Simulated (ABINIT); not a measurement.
# CdTe (F-43m): a self-consistent loop beyond G0W0, cycle by cycle, part 2 of 3

Wanted: G0W0 and self-consistent gaps of CdTe (F-43m), with the cost of the cycles.

ABINIT 10.8.3; PBE and many-body steps on it, plane waves. Known limits of the many-body steps: not at the basis limit; mesh may overstate the screening; no spin-orbit coupling; coarse k mesh.

So far. Step 4 (G0W0): The gap on the mesh goes from 0.77 eV to 1.52 eV, a correction of +0.75 eV. Step 5 (QSGW, cycle 1): Against G0W0 in ABINIT (4×4×4 mesh, 101 bands, screening to 108.8 eV, Godby-Needs plasmon pole), the gap moves by +0.136 eV.

**6. Screening, 4×4×4 mesh, 101 bands, screening to 108.8 eV**

This step: RPA screening on PBE, plane waves, norm-conserving pseudopotentials.

run.abi

```
acell 3*1.0 Angstrom
rprim 
  0.000000000000 3.240000000000 3.240000000000
  3.240000000000 0.000000000000 3.240000000000
  3.240000000000 3.240000000000 0.000000000000
ntypat 2
znucl 48 52
natom 2
typat 1 2
xred 
  0.000000000000 0.000000000000 0.000000000000
  0.250000000000 0.250000000000 0.250000000000
pp_dirpath "pseudos"
pseudos "Cd.upf, Te.upf"
ecut 47
ngkpt 4 4 4
nshiftk 1
shiftk 0 0 0
kptopt 1
chksymbreak 0
istwfk *1
occopt 1
irdwfk 1
optdriver 3
nband 101
ecuteps 4
inclvkb 2
awtr 1
symchi 1
gwcalctyp 28
mbpt_sciss 0.956 eV
nqptdm 1
qptdm 
  0 0 0
indata_prefix "in"
outdata_prefix "out"
tmpdata_prefix "tmp"
```

Started as:

```
$ OMP_NUM_THREADS=1 mpirun -n 4 abinit run.abi > log
```

What it wrote:

```text
.Version 10.8.3 of ABINIT. v10.8.2 released Aug 2026.

 Symmetries : space group F-4 3 m (#216); Bravais cF (face-center cubic)
[... echo of the input left out ...]
== DATASET  1 ==================================================================
-   mpi_nproc: 4, omp_nthreads: 1 (-1 if OMP is not activated)

--- !DatasetInfo
iteration_state: {dtset: 1, }
dimensions: {natom: 2, nkpt: 8, mband: 101, nsppol: 1, nspinor: 1, nspden: 1, mpw: 7120, }
cutoff_energies: {ecut:  47.0, pawecutdg:  -1.0, }
electrons: {nelect:   4.40000000E+01, charge:   0.00000000E+00, occopt:   1.00000000E+00, tsmear:   1.00000000E-02, }

 SCREENING: Calculation of the susceptibility and dielectric matrices

 Based on a program developped by R.W. Godby, V. Olevano, G. Onida, and L. Reining.
 Incorporated in ABINIT by V. Olevano, G.-M. Rignanese, and M. Torrent.
.Using double precision arithmetic ; gwpc =  8

[... cell and pseudopotentials left out ...]
--------------------------------------------------------------------------------

 ==== K-mesh for the wavefunctions ====
 Number of points in the irreducible wedge :     8
[... list of points left out ...]
 Together with 24 symmetry operations and time-reversal symmetry
 yields    64 points in the full Brillouin Zone.

 ==== Q-mesh for the screening function ====
 Number of points in the irreducible wedge :     8
[... list of points left out ...]
 Together with 24 symmetry operations and time-reversal symmetry
 yields    64 points in the full Brillouin Zone.

 setmesh: FFT mesh size selected  =    36x   36x   36
          total number of points  =        46656

 vcoul_init : cutoff-mode = AUXILIARY_FUNCTION
 q-points for optical limit:   1
     1)      0.000010    0.000020    0.000030

 Dielectric matrix will be calculated only for some
 selected q points provided by the user through the input variables
 nqptdm and qptdm

- screening: taking advantage of time-reversal symmetry
- Maximum band index for partially occupied states nbvw = 22
- Remaining bands to be divided among processors   nbcw = 79
- Number of bands treated by each node ~19

 rdqps: reading QP wavefunctions of the previous step
        looking for file in_QPS
 file not found, 1st iteration initialized with KS eigenelements

 screening : performing a first self-consistency
 update of the energies in W by a scissor operator
 applying a scissor operator of [eV] :   0.956

 Number of electrons calculated from density =   44.0000; Expected =   44.0000
 average of density, n =  0.095850
 r_s =    1.3555
 omega_plasma =   29.8642 [eV]

 calculating chi0 at frequencies [eV] :
  1    0.000000E+00    0.000000E+00
  2    0.000000E+00    2.986422E+01

--------------------------------------------------------------------------------
  q-point number  1        q = ( 0.000000, 0.000000, 0.000000) [r.l.u.]
--------------------------------------------------------------------------------
[... chi0 elements left out ...]
 For q-point:  0.000010 0.000020 0.000030
  dielectric constant =  15.1835
  dielectric constant without local fields =  16.0007

  Average fulfillment of the sum rule on Im[epsilon] for q-point    1 :     53.68  [%]
[... wings left out ...]
== END DATASET(S) ==============================================================
================================================================================

 -outvars: echo values of variables after computation  --------
           etotal      0.0000000000E+00
            nband         101
             nkpt           8
          spgroup         216
 [... the other variables as echoed above ...]

 Calculation completed.
```

Run time: 16 s. Hardware: 4 MPI ranks of Arm Neoverse V1, shared host; peak memory 1.5 GiB.

This step gave:

* ε∞ with local fields, on this mesh, along the program's q direction: 15.18
* the same without local fields: 16.00
* plasma frequency: 29.86 eV
* plane waves in the screening matrix: 169

This screening uses the functional's bands under a rigid shift, the mean opening of the cycle before.

**7. Screening, 4×4×4 mesh, 101 bands, screening to 108.8 eV**

This step: RPA screening on PBE from quasiparticle energies and orbitals, plane waves, norm-conserving pseudopotentials.

Changes to run.abi since step 6:

```diff
@@ -29,7 +29,13 @@
 symchi 1
+irdqps 1
 gwcalctyp 28
-mbpt_sciss 0.956 eV
-nqptdm 1
+nqptdm 7
 qptdm 
-  0 0 0
+  0.2500000000 0.0000000000 0.0000000000
+  0.5000000000 0.0000000000 0.0000000000
+  0.2500000000 0.2500000000 0.0000000000
+  0.5000000000 0.2500000000 0.0000000000
+  -0.2500000000 0.2500000000 0.0000000000
+  0.5000000000 0.5000000000 0.0000000000
+  -0.2500000000 0.5000000000 0.2500000000
 indata_prefix "in"
```

mrgscr.stdin

```
2
merged
q0_SCR
out_SCR
1
```

Started as:

```
$ OMP_NUM_THREADS=1 mpirun -n 4 abinit run.abi > log; mrgscr < mrgscr.stdin
```

What it wrote:

```text
.Version 10.8.3 of ABINIT. v10.8.2 released Aug 2026.

 Symmetries : space group F-4 3 m (#216); Bravais cF (face-center cubic)
[... echo of the input left out ...]
== DATASET  1 ==================================================================
-   mpi_nproc: 4, omp_nthreads: 1 (-1 if OMP is not activated)

--- !DatasetInfo
iteration_state: {dtset: 1, }
dimensions: {natom: 2, nkpt: 8, mband: 101, nsppol: 1, nspinor: 1, nspden: 1, mpw: 7120, }
cutoff_energies: {ecut:  47.0, pawecutdg:  -1.0, }
[...]
q-point number  1        q = ( 0.250000, 0.000000, 0.000000) [r.l.u.]
--------------------------------------------------------------------------------
[... chi0 elements left out ...]
  Average fulfillment of the sum rule on Im[epsilon] for q-point    2 :     68.13  [%]

--------------------------------------------------------------------------------
  q-point number  2        q = ( 0.500000, 0.000000, 0.000000) [r.l.u.]
--------------------------------------------------------------------------------
[... chi0 elements left out ...]
  Average fulfillment of the sum rule on Im[epsilon] for q-point    3 :     61.79  [%]

 [... 5 further q-points ...]
```

It took 59 s on 4 MPI ranks; peak memory 1.4 GiB.

Numbers from this step:

```
plasma frequency                    : 29.86 eV
plane waves in the screening matrix : 169
```

This screening reads the quasiparticle levels of the cycle before.

**8. QSGW, cycle 2**

The corrected levels of the last cycle go back in.

This step: QSGW on PBE, plane waves, norm-conserving pseudopotentials.

Changes to run.abi since step 7:

```diff
@@ -23,12 +23,10 @@
 irdwfk 1
-optdriver 3
+optdriver 4
 nband 101
-ecuteps 4
-inclvkb 2
-awtr 1
-symchi 1
-irdqps 1
 gwcalctyp 28
-nqptdm 7
-qptdm 
+ecutsigx 47
+symsigma 0
+nkptgw 8
+kptgw 
+  0.0000000000 0.0000000000 0.0000000000
   0.2500000000 0.0000000000 0.0000000000
@@ -40,2 +38,16 @@
   -0.2500000000 0.5000000000 0.2500000000
+bdgw 
+  15 32
+  15 32
+  15 32
+  15 32
+  15 32
+  15 32
+  15 32
+  15 32
+ecuteps 4
+irdscr 1
+ppmodel 1
+irdqps 1
+rhoqpmix 0.3
 indata_prefix "in"
```

Started as:

```
$ OMP_NUM_THREADS=1 mpirun -n 4 abinit run.abi > log
```

What it wrote:

```text
.Version 10.8.3 of ABINIT. v10.8.2 released Aug 2026.

 Symmetries : space group F-4 3 m (#216); Bravais cF (face-center cubic)
[... echo of the input left out ...]
== DATASET  1 ==================================================================
-   mpi_nproc: 4, omp_nthreads: 1 (-1 if OMP is not activated)

--- !DatasetInfo
iteration_state: {dtset: 1, }
dimensions: {natom: 2, nkpt: 8, mband: 101, nsppol: 1, nspinor: 1, nspden: 1, mpw: 7120, }
cutoff_energies: {ecut:  47.0, pawecutdg:  -1.0, }
[...]
.  kptgw no:  3; Maximum DeltaE = (  -0.294   0.000) for band index:  1
[...]
.  kptgw no:  7; Maximum DeltaE = (  -0.240  -0.000) for band index:  1
.  kptgw no:  8; Maximum DeltaE = (   0.043  -0.000) for band index:  5

== END DATASET(S) ==============================================================
================================================================================

 -outvars: echo values of variables after computation  --------
           etotal      0.0000000000E+00
            nband         101
             nkpt           8
          spgroup         216
 [... the other variables as echoed above ...]

 Calculation completed.
```

The job ended after 6.2 min (4 MPI ranks; peak memory 2.6 GiB; 25 min of CPU time).

This step gave:

| Item | Value |
| --- | --- |
| quasiparticle gap on the mesh | 1.766 eV |
| gap of the density functional on the mesh | 0.7704 eV |
| k of the valence top | 0, 0, 0 |
| k of the conduction bottom | 0, 0, 0 |
| least direct quasiparticle gap on the computed points | 1.766 eV |

Against the cycle before, the gap moves by +0.109 eV.

**9. Screening, 4×4×4 mesh, 101 bands, screening to 108.8 eV**

This step: RPA screening on PBE, plane waves, norm-conserving pseudopotentials.

run.abi

```
acell 3*1.0 Angstrom
rprim 
  0.000000000000 3.240000000000 3.240000000000
  3.240000000000 0.000000000000 3.240000000000
  3.240000000000 3.240000000000 0.000000000000
ntypat 2
znucl 48 52
natom 2
typat 1 2
xred 
  0.000000000000 0.000000000000 0.000000000000
  0.250000000000 0.250000000000 0.250000000000
pp_dirpath "pseudos"
pseudos "Cd.upf, Te.upf"
ecut 47
ngkpt 4 4 4
nshiftk 1
shiftk 0 0 0
kptopt 1
chksymbreak 0
istwfk *1
occopt 1
irdwfk 1
optdriver 3
nband 101
ecuteps 4
inclvkb 2
awtr 1
symchi 1
gwcalctyp 28
mbpt_sciss 1.075 eV
nqptdm 1
qptdm 
  0 0 0
indata_prefix "in"
outdata_prefix "out"
tmpdata_prefix "tmp"
```

What it wrote:

```text
.Version 10.8.3 of ABINIT. v10.8.2 released Aug 2026.

 Symmetries : space group F-4 3 m (#216); Bravais cF (face-center cubic)
[... echo of the input left out ...]
== DATASET  1 ==================================================================
-   mpi_nproc: 4, omp_nthreads: 1 (-1 if OMP is not activated)

--- !DatasetInfo
iteration_state: {dtset: 1, }
dimensions: {natom: 2, nkpt: 8, mband: 101, nsppol: 1, nspinor: 1, nspden: 1, mpw: 7120, }
cutoff_energies: {ecut:  47.0, pawecutdg:  -1.0, }
[...]
[... chi0 elements left out ...]
 For q-point:  0.000010 0.000020 0.000030
  dielectric constant =  14.5524
  dielectric constant without local fields =  15.3422

  Average fulfillment of the sum rule on Im[epsilon] for q-point    1 :     53.84  [%]
[... wings left out ...]
== END DATASET(S) ==============================================================
================================================================================

 -outvars: echo values of variables after computation  --------
           etotal      0.0000000000E+00
            nband         101
             nkpt           8
          spgroup         216
 [... the other variables as echoed above ...]

 Calculation completed.
```

The job ended after 16 s (4 MPI ranks; peak memory 1.5 GiB; 65 s of CPU time).

Numbers from this step:

| Item | Value |
| --- | --- |
| ε∞ with local fields, on this mesh, along the program's q direction | 14.55 |
| the same without local fields | 15.34 |
| plasma frequency | 29.86 eV |
| plane waves in the screening matrix | 169 |

This screening uses the functional's bands under a rigid shift, the mean opening of the cycle before.

**10. Screening, 4×4×4 mesh, 101 bands, screening to 108.8 eV**

This step: RPA screening on PBE from quasiparticle energies and orbitals, plane waves, norm-conserving pseudopotentials.

Changes to run.abi since step 9:

```diff
@@ -29,7 +29,13 @@
 symchi 1
+irdqps 1
 gwcalctyp 28
-mbpt_sciss 1.075 eV
-nqptdm 1
+nqptdm 7
 qptdm 
-  0 0 0
+  0.2500000000 0.0000000000 0.0000000000
+  0.5000000000 0.0000000000 0.0000000000
+  0.2500000000 0.2500000000 0.0000000000
+  0.5000000000 0.2500000000 0.0000000000
+  -0.2500000000 0.2500000000 0.0000000000
+  0.5000000000 0.5000000000 0.0000000000
+  -0.2500000000 0.5000000000 0.2500000000
 indata_prefix "in"
```

mrgscr.stdin is that of step 7.

Started as:

```
$ OMP_NUM_THREADS=1 mpirun -n 4 abinit run.abi > log; mrgscr < mrgscr.stdin
```

What it wrote:

```text
.Version 10.8.3 of ABINIT. v10.8.2 released Aug 2026.

 Symmetries : space group F-4 3 m (#216); Bravais cF (face-center cubic)
[... echo of the input left out ...]
== DATASET  1 ==================================================================
-   mpi_nproc: 4, omp_nthreads: 1 (-1 if OMP is not activated)

--- !DatasetInfo
iteration_state: {dtset: 1, }
dimensions: {natom: 2, nkpt: 8, mband: 101, nsppol: 1, nspinor: 1, nspden: 1, mpw: 7120, }
cutoff_energies: {ecut:  47.0, pawecutdg:  -1.0, }
[...]
q-point number  1        q = ( 0.250000, 0.000000, 0.000000) [r.l.u.]
--------------------------------------------------------------------------------
[... chi0 elements left out ...]
  Average fulfillment of the sum rule on Im[epsilon] for q-point    2 :     68.46  [%]

--------------------------------------------------------------------------------
  q-point number  2        q = ( 0.500000, 0.000000, 0.000000) [r.l.u.]
--------------------------------------------------------------------------------
[... chi0 elements left out ...]
  Average fulfillment of the sum rule on Im[epsilon] for q-point    3 :     62.03  [%]

 [... 5 further q-points ...]
```

Wall time 61 s (4 MPI ranks); peak memory 1.4 GiB; 4 min of CPU time.

Numbers from this step:

| Quantity | Value |
| --- | --- |
| plasma frequency | 29.86 eV |
| plane waves in the screening matrix | 169 |

This screening reads the quasiparticle levels of the cycle before.

**11. QSGW, cycle 3**

This step: QSGW on PBE, plane waves, norm-conserving pseudopotentials.

Changes to run.abi since step 10:

```diff
@@ -23,12 +23,10 @@
 irdwfk 1
-optdriver 3
+optdriver 4
 nband 101
-ecuteps 4
-inclvkb 2
-awtr 1
-symchi 1
-irdqps 1
 gwcalctyp 28
-nqptdm 7
-qptdm 
+ecutsigx 47
+symsigma 0
+nkptgw 8
+kptgw 
+  0.0000000000 0.0000000000 0.0000000000
   0.2500000000 0.0000000000 0.0000000000
@@ -40,2 +38,16 @@
   -0.2500000000 0.5000000000 0.2500000000
+bdgw 
+  15 32
+  15 32
+  15 32
+  15 32
+  15 32
+  15 32
+  15 32
+  15 32
+ecuteps 4
+irdscr 1
+ppmodel 1
+irdqps 1
+rhoqpmix 0.3
 indata_prefix "in"
```

Started as:

```
$ OMP_NUM_THREADS=1 mpirun -n 4 abinit run.abi > log
```

What it wrote:

```text
.Version 10.8.3 of ABINIT. v10.8.2 released Aug 2026.

 Symmetries : space group F-4 3 m (#216); Bravais cF (face-center cubic)
[... echo of the input left out ...]
== DATASET  1 ==================================================================
-   mpi_nproc: 4, omp_nthreads: 1 (-1 if OMP is not activated)

--- !DatasetInfo
iteration_state: {dtset: 1, }
dimensions: {natom: 2, nkpt: 8, mband: 101, nsppol: 1, nspinor: 1, nspden: 1, mpw: 7120, }
cutoff_energies: {ecut:  47.0, pawecutdg:  -1.0, }
[...]
.  kptgw no:  3; Maximum DeltaE = (  -0.105   0.001) for band index: 16
[...]
.  kptgw no:  7; Maximum DeltaE = (  -0.029  -0.000) for band index:  4
.  kptgw no:  8; Maximum DeltaE = (  -0.023  -0.000) for band index:  4

== END DATASET(S) ==============================================================
================================================================================

 -outvars: echo values of variables after computation  --------
           etotal      0.0000000000E+00
            nband         101
             nkpt           8
          spgroup         216
 [... the other variables as echoed above ...]

 Calculation completed.
```

The job ended after 6.5 min (4 MPI ranks; peak memory 2.6 GiB; 26 min of CPU time).

Numbers from this step:

| Item | Value |
| --- | --- |
| quasiparticle gap on the mesh | 1.811 eV |
| gap of the density functional on the mesh | 0.7704 eV |
| k of the valence top | 0, 0, 0 |
| k of the conduction bottom | 0, 0, 0 |
| least direct quasiparticle gap on the computed points | 1.811 eV |

Against the cycle before, the gap moves by +0.045 eV.

**12. Screening, 4×4×4 mesh, 101 bands, screening to 108.8 eV**

This step: RPA screening on PBE, plane waves, norm-conserving pseudopotentials.

run.abi

```
acell 3*1.0 Angstrom
rprim 
  0.000000000000 3.240000000000 3.240000000000
  3.240000000000 0.000000000000 3.240000000000
  3.240000000000 3.240000000000 0.000000000000
ntypat 2
znucl 48 52
natom 2
typat 1 2
xred 
  0.000000000000 0.000000000000 0.000000000000
  0.250000000000 0.250000000000 0.250000000000
pp_dirpath "pseudos"
pseudos "Cd.upf, Te.upf"
ecut 47
ngkpt 4 4 4
nshiftk 1
shiftk 0 0 0
kptopt 1
chksymbreak 0
istwfk *1
occopt 1
irdwfk 1
optdriver 3
nband 101
ecuteps 4
inclvkb 2
awtr 1
symchi 1
gwcalctyp 28
mbpt_sciss 1.119 eV
nqptdm 1
qptdm 
  0 0 0
indata_prefix "in"
outdata_prefix "out"
tmpdata_prefix "tmp"
```

What it wrote:

```text
.Version 10.8.3 of ABINIT. v10.8.2 released Aug 2026.

 Symmetries : space group F-4 3 m (#216); Bravais cF (face-center cubic)
[... echo of the input left out ...]
== DATASET  1 ==================================================================
-   mpi_nproc: 4, omp_nthreads: 1 (-1 if OMP is not activated)

--- !DatasetInfo
iteration_state: {dtset: 1, }
dimensions: {natom: 2, nkpt: 8, mband: 101, nsppol: 1, nspinor: 1, nspden: 1, mpw: 7120, }
cutoff_energies: {ecut:  47.0, pawecutdg:  -1.0, }
[...]
[... chi0 elements left out ...]
 For q-point:  0.000010 0.000020 0.000030
  dielectric constant =  14.3360
  dielectric constant without local fields =  15.1163

  Average fulfillment of the sum rule on Im[epsilon] for q-point    1 :     53.90  [%]
[... wings left out ...]
== END DATASET(S) ==============================================================
================================================================================

 -outvars: echo values of variables after computation  --------
           etotal      0.0000000000E+00
            nband         101
             nkpt           8
          spgroup         216
 [... the other variables as echoed above ...]

 Calculation completed.
```

Run time: 16 s. Hardware: 4 MPI ranks; peak memory 1.5 GiB; 65 s of CPU time.

This step gave:

* ε∞ with local fields, on this mesh, along the program's q direction: 14.34
* the same without local fields: 15.12
* plasma frequency: 29.86 eV
* plane waves in the screening matrix: 169

This screening uses the functional's bands under a rigid shift, the mean opening of the cycle before.

**13. Screening, 4×4×4 mesh, 101 bands, screening to 108.8 eV**

This step: RPA screening on PBE from quasiparticle energies and orbitals, plane waves, norm-conserving pseudopotentials.

Changes to run.abi since step 12:

```diff
@@ -29,7 +29,13 @@
 symchi 1
+irdqps 1
 gwcalctyp 28
-mbpt_sciss 1.119 eV
-nqptdm 1
+nqptdm 7
 qptdm 
-  0 0 0
+  0.2500000000 0.0000000000 0.0000000000
+  0.5000000000 0.0000000000 0.0000000000
+  0.2500000000 0.2500000000 0.0000000000
+  0.5000000000 0.2500000000 0.0000000000
+  -0.2500000000 0.2500000000 0.0000000000
+  0.5000000000 0.5000000000 0.0000000000
+  -0.2500000000 0.5000000000 0.2500000000
 indata_prefix "in"
```

mrgscr.stdin is that of step 10.

Started as:

```
$ OMP_NUM_THREADS=1 mpirun -n 4 abinit run.abi > log; mrgscr < mrgscr.stdin
```

What it wrote:

```text
.Version 10.8.3 of ABINIT. v10.8.2 released Aug 2026.

 Symmetries : space group F-4 3 m (#216); Bravais cF (face-center cubic)
[... echo of the input left out ...]
== DATASET  1 ==================================================================
-   mpi_nproc: 4, omp_nthreads: 1 (-1 if OMP is not activated)

--- !DatasetInfo
iteration_state: {dtset: 1, }
dimensions: {natom: 2, nkpt: 8, mband: 101, nsppol: 1, nspinor: 1, nspden: 1, mpw: 7120, }
cutoff_energies: {ecut:  47.0, pawecutdg:  -1.0, }
[...]
q-point number  1        q = ( 0.250000, 0.000000, 0.000000) [r.l.u.]
--------------------------------------------------------------------------------
[... chi0 elements left out ...]
  Average fulfillment of the sum rule on Im[epsilon] for q-point    2 :     68.55  [%]

--------------------------------------------------------------------------------
  q-point number  2        q = ( 0.500000, 0.000000, 0.000000) [r.l.u.]
--------------------------------------------------------------------------------
[... chi0 elements left out ...]
  Average fulfillment of the sum rule on Im[epsilon] for q-point    3 :     62.09  [%]

 [... 5 further q-points ...]
```

The job ended after 63 s (4 MPI ranks; peak memory 1.4 GiB).

Numbers from this step:

| Quantity | Value |
| --- | --- |
| plasma frequency | 29.86 eV |
| plane waves in the screening matrix | 169 |

This screening reads the quasiparticle levels of the cycle before.

(Continued in part 3 of 3.)

[Paths, hosts, dates, memory and timing lines, banners, echoed tables and standing remarks are left out of the program output.]

[Logs are printed without paths, hosts, clocks, repeated set-up lines and the standing remarks that a program may print on its own settings, such as how far it seeks lower states.]

[Runs of the session that timed out or met a known fault of the program may be left out.]

[Hosts, paths, dates, database ids (printed as entryN), source tags and the programs' standing remarks are cut or masked in the printed files.]

[G0W0 gaps are taken among the corrected bands and points alone; a level outside them can change the order at an edge.]

[Where the unnamed code stands beside ABINIT at settings called matched, ABINIT's density can come from a denser mesh and the files from another edition; pairs whose starting gaps differed by over 0.03 eV were left out, so agreement reads better than it is.]
